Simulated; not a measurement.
# One crystal, many levels of theory: SnSe2 (layers cut from the bulk crystal)

Wanted: a ladder of band gaps for SnSe2 (layers cut from the bulk crystal), cheapest first.

Method: density functionals, hybrids and G0W0, plane waves, PAW.

This is a report of a sequence of runs, with most program output left out.

In doubt: masses and optical values from hybrid runs of this build are listed as unsure (step 6), which bears on the screening that GW takes from such a start.

**1. The starting structure**

The cell holds 6 atoms: 4 Se and 2 Sn. Its edges and angles: a = 3.837 Å, b = 3.837 Å, c = 41.600 Å, α = 90.0°, β = 90.0°, γ = 120.0°. It derives from SnSe2. Regions: layer 1, 3 atoms (2 Se and 1 Sn); layer 2, 3 atoms (2 Se and 1 Sn). Vacuum lies along c.

The structure was relaxed with PBE-D3(BJ). At the settings of the band run the largest force is still 0.10 eV/Å. The runs that relaxed it are not among those shown. The Coulomb interaction is cut off across the vacuum.

**2. PBE on the 6×6×1 mesh**

The cheap functional maps the bands first; the places of the edges decide which points the dearer methods must see.

This step: DFT, PBE, plane waves, PAW; PAW set soft_1.

The input, input.yaml:

```yaml
crystal:
  lattice:
    - [3.8365779286, 0.0, 0.0]
    - [-1.9182889643, 3.3225739498, 0.0]
    - [0.0, 0.0, 41.6]
  atoms:
    - { symbol: Se, position: [0.3333333333, 0.6666666667, 0.3897155451] }
    - { symbol: Sn, position: [0.0, 0.0, 0.4280343979] }
    - { symbol: Se, position: [0.6666666667, 0.3333333333, 0.4663695837] }
    - { symbol: Se, position: [0.3333333333, 0.6666666667, 0.5336304163] }
    - { symbol: Sn, position: [0.0, 0.0, 0.5719656021] }
    - { symbol: Se, position: [0.6666666667, 0.3333333333, 0.6102844549] }
  periodic: [true, true, false]
kpoints:
  mp_grid: { grid: [6, 6, 1] }
  band_path:
    path:
      - [0, 0, 0]
      - [0.5, 0, 0]
      - [0.3333333333333, 0.3333333333333, 0]
      - [0, 0, 0]
    npoints: 10
hamiltonian:
  xc: pbe
  pseudopotentials: { kind: paw, paw: { folder: soft_1 } }
scf:
  occupations: { method: fermi_dirac, width: 0.02 }
  n_extra_bands: 6
output:
  eigenvalues: true
  forces: true
  stress: true
  write_density: true
  write_potential: true
  elf: true
  volumetric_format: npy
```

The run is started by

```
$ dft run input.yaml --threads 2 --pin off --max-ram 92160MiB --backend cuda --events-out ev --progress --plain --runs-dir out --devices 1 --max-vram 13GiB
```

It took 9.2 s on 1 × NVIDIA H100 80GB HBM3 (shared by 6 runs) with 2 threads of AMD EPYC 7R13 (Zen 3), shared host; peak memory 1.1 GiB.

Numbers from this step:

- filled bands: 46
- gap: 0.6591 eV
- valence top at: k = (0.150, 0.000, 0.000)
- conduction bottom at: M
- least direct gap: 0.9340 eV
- cell height: 41.60 Å
- thickness between outer atoms: 9.176 Å
- ionisation potential (top face): 5.934 eV
- electron affinity (top face): 5.275 eV

The gap is indirect, with the least direct gap 0.27 eV higher.

**3. PBE+SOC on the 6×6×1 mesh**

The many-body steps leave out spin-orbit coupling, so its effect is taken from a two-component run, with twice the bands.

This step: DFT, PBE with spin-orbit coupling, plane waves, PAW; PAW set soft_1.

input.yaml, the sections that differ from step 2:

```yaml
kpoints:
  mp_grid: { grid: [6, 6, 1] }
  band_path:
    path:
      - [0.0, 0.0, 0.0]
      - [0.5, 0.0, 0.0]
      - [0.3333333333, 0.3333333333, 0.0]
      - [0.15, 0.0, 0.0]
    npoints: 1
hamiltonian:
  xc: pbe
  pseudopotentials: { kind: paw_fr, paw: { folder: soft_1 } }
scf:
  occupations: { method: fermi_dirac, width: 0.02 }
  n_extra_bands: 12
magnetization:
  noncollinear: true
  spin_orbit: true
# crystal, output: as in step 2
```

Elapsed: 9.7 s, on 1 × NVIDIA H100 80GB HBM3 (shared by 6 runs) with 2 threads; peak memory 1.5 GiB; 11 s of CPU time.

Numbers from this step:

| Item | Value |
| --- | --- |
| gap | 0.6435 eV |
| valence top at | Γ |
| conduction bottom at | M |
| least direct gap | 0.9413 eV |
| cell height | 41.60 Å |
| thickness between outer atoms | 9.176 Å |
| ionisation potential (top face) | 5.901 eV |
| electron affinity (top face) | 5.257 eV |

The gap stands −0.02 eV against PBE.

**4. HSE06 on the 6×6×1 mesh**

HSE06 mixes in a quarter of exact exchange at short range. Exchange couples all pairs of k points, which makes a full band path dear, so levels are read on the mesh and at chosen points.

This step: DFT, HSE06, plane waves, PAW; PAW set soft_1.

input.yaml, the sections that differ from step 3:

```yaml
hamiltonian:
  xc: hse06
  pseudopotentials: { kind: paw, paw: { folder: soft_1 } }
scf:
  occupations: { method: fixed }
  n_extra_bands: 6
output:
  eigenvalues: true
# crystal, kpoints: as in step 3
# magnetization: removed
```

Run time: 49 s. Hardware: 1 × NVIDIA H100 80GB HBM3 (shared by 6 runs) with 2 threads; peak memory 1.7 GiB.

This step gave:

```
gap                             : 1.286 eV
valence top at                  : k = (0.150, 0.000, 0.000)
conduction bottom at            : M
least direct gap                : 1.590 eV
ionisation potential (top face) : 6.469 eV
electron affinity (top face)    : 5.183 eV
```

The gap stands +0.63 eV against PBE.

**5. G0W0@PBE, 6×6×1 mesh, 631 empty bands, screening to 65 eV, PAW set soft_1 files**

Now the one-shot GW correction: screening in the RPA, then the self-energy of the levels asked for. This step takes PAW set soft_1 files.

This step: G0W0 on PBE, plane waves, PAW; PAW set soft_1.

Changes to input.yaml since step 4:

```diff
@@ -15,11 +15,4 @@
   mp_grid: { grid: [6, 6, 1] }
-  band_path:
-    path:
-      - [0.0, 0.0, 0.0]
-      - [0.5, 0.0, 0.0]
-      - [0.3333333333, 0.3333333333, 0.0]
-      - [0.15, 0.0, 0.0]
-    npoints: 1
 hamiltonian:
-  xc: hse06
+  xc: pbe
   pseudopotentials: { kind: paw, paw: { folder: soft_1 } }
@@ -27,4 +20,8 @@
   occupations: { method: fixed }
-  n_extra_bands: 6
-output:
-  eigenvalues: true
+  convergence: { dr2_threshold: 1.0e-10 }
+gw:
+  n_empty_bands: 631
+  ecut_chi: 65.0
+  qp_bands: [v2, c2]
+  qp_kpoints: band_edges
+  screening: { model: contour_deformation }
```

Elapsed: 48 s, on 1 × NVIDIA H100 80GB HBM3 (shared by 6 runs) with 2 threads; peak memory 2.8 GiB.

Numbers from this step:

| Property | Result |
| --- | --- |
| bands summed | 677 |
| plane waves in the screening matrix | 673 |
| G0W0 gap on the mesh | 1.310 eV |
| k of the valence top | 0, 0.1667, 0 |
| k of the conduction bottom | 0, -0.5, 0 |
| starting gap on the mesh | 0.6626 eV |
| least direct G0W0 gap on the computed points | 1.608 eV |

The gap on the mesh goes from 0.66 eV to 1.31 eV, a correction of +0.65 eV. Between the two edge states, bare exchange in place of the xc potential would open the gap by 4.96 eV, and correlation takes back 4.31 eV.

**6. G0W0@HSE06, 6×6×1 mesh, 293 empty bands, screening to 39 eV, PAW set soft_1 files**

One-shot GW remembers its start. Another functional's orbitals and levels show by how much. Bands and cutoff are not those of the step before, so part of the change comes from them.

This step: G0W0 on HSE06, plane waves, PAW; PAW set soft_1.

Changes to input.yaml since step 5:

```diff
@@ -16,3 +16,3 @@
 hamiltonian:
-  xc: pbe
+  xc: hse06
   pseudopotentials: { kind: paw, paw: { folder: soft_1 } }
@@ -20,6 +20,5 @@
   occupations: { method: fixed }
-  convergence: { dr2_threshold: 1.0e-10 }
 gw:
-  n_empty_bands: 631
-  ecut_chi: 65.0
+  n_empty_bands: 293
+  ecut_chi: 39
   qp_bands: [v2, c2]
```

Elapsed: 88 s, on 1 × NVIDIA H100 80GB HBM3 (shared by 6 runs) with 2 threads; peak memory 2.5 GiB.

This step gave:

* bands summed: 339
* plane waves in the screening matrix: 253
* G0W0 gap on the mesh: 1.690 eV
* k of the valence top: 0, 0.1667, 0
* k of the conduction bottom: 0, -0.5, 0
* starting gap on the mesh: 1.289 eV
* least direct G0W0 gap on the computed points: 2.018 eV

Against the run with 6×6×1 mesh, 631 empty bands, screening to 65 eV, PAW set soft_1 files on PBE, the gap moves by +0.38 eV, while the start moved by +0.63 eV.

**7. The ladder**

Times are wall times on 1 × NVIDIA H100 80GB HBM3 (shared by 6 runs) with 2 threads of AMD EPYC 7R13 (Zen 3), shared host, good to a factor of about two. G0W0 rows are gaps on the mesh, lowered by the amount that the mesh misses the start's edges, a rough step that assumes the same correction there, and left as they are where G0W0 moved an edge. Each GW time includes its own self-consistent start, and the row with a band path holds that path's cost.

```tsv
level	mesh	empty bands, cutoff	gap (eV)	least direct gap (eV)	time
PBE	6×6×1	-	0.66	0.93	9.2 s
PBE+SOC	6×6×1	-	0.64	0.94	9.7 s
HSE06	6×6×1	-	1.29	1.59	49 s
G0W0@PBE	6×6×1	631, 65 eV	1.31	-	48 s
G0W0@HSE06	6×6×1	293, 39 eV	1.69	-	88 s
```

**8. Summary of results**

```yaml
pbe: 0.66 eV
pbe_soc: 0.64 eV
hse06: 1.29 eV
g0w0_pbe: 1.31 eV (677 bands)
g0w0_hse06: 1.69 eV (339 bands)
how_g0w0_is_read: gap on the mesh, lowered by the amount that the mesh misses the start's edges, a rough step that assumes the same correction there
known_limits: not at the basis limit; coarse mesh for a sheet; no spin-orbit coupling
```

**Reading.** The lowest rung within 0.25 eV of G0W0@PBE is HSE06 (1.29 eV), though that yardstick moves with the start of G0W0. Of the functionals, HSE06 lies nearest G0W0@PBE (−0.02 eV). The G0W0 values span 0.38 eV over their starting points, which themselves span 0.63 eV; the highest and lowest are at different counts of bands, so the spread is not like for like. Spin-orbit coupling changes the PBE gap by −0.02 eV; only rows marked SOC hold it. The G0W0 rows differ in bands and cutoff, so their differences hold a basis part of either sign. Bands and cutoff are finite, so the gap is not at the basis limit. The miss can reach some tenths of an eV and take either sign; the mesh is an error of its own. Mesh or cutoff lie under what a gap needs, so these runs test behaviour and cost; their gaps are not to be quoted. The mesh in the plane is coarse for a sheet; gap and any exciton binding can still move on denser ones.

[Paths, hosts, dates, memory and timing lines, banners, echoed tables and standing remarks are left out of the program output.]

[Logs are printed without paths, hosts, clocks, repeated set-up lines and the standing remarks that a program may print on its own settings, such as how far it seeks lower states.]

[Runs of the session that timed out or met a known fault of the program may be left out.]

[Cells called generated may have been cut or substituted from an entry of the Crystallography Open Database or the Materials Project.]

[Hosts, paths, dates, database ids (printed as entryN), source tags and the programs' standing remarks are cut or masked in the printed files.]
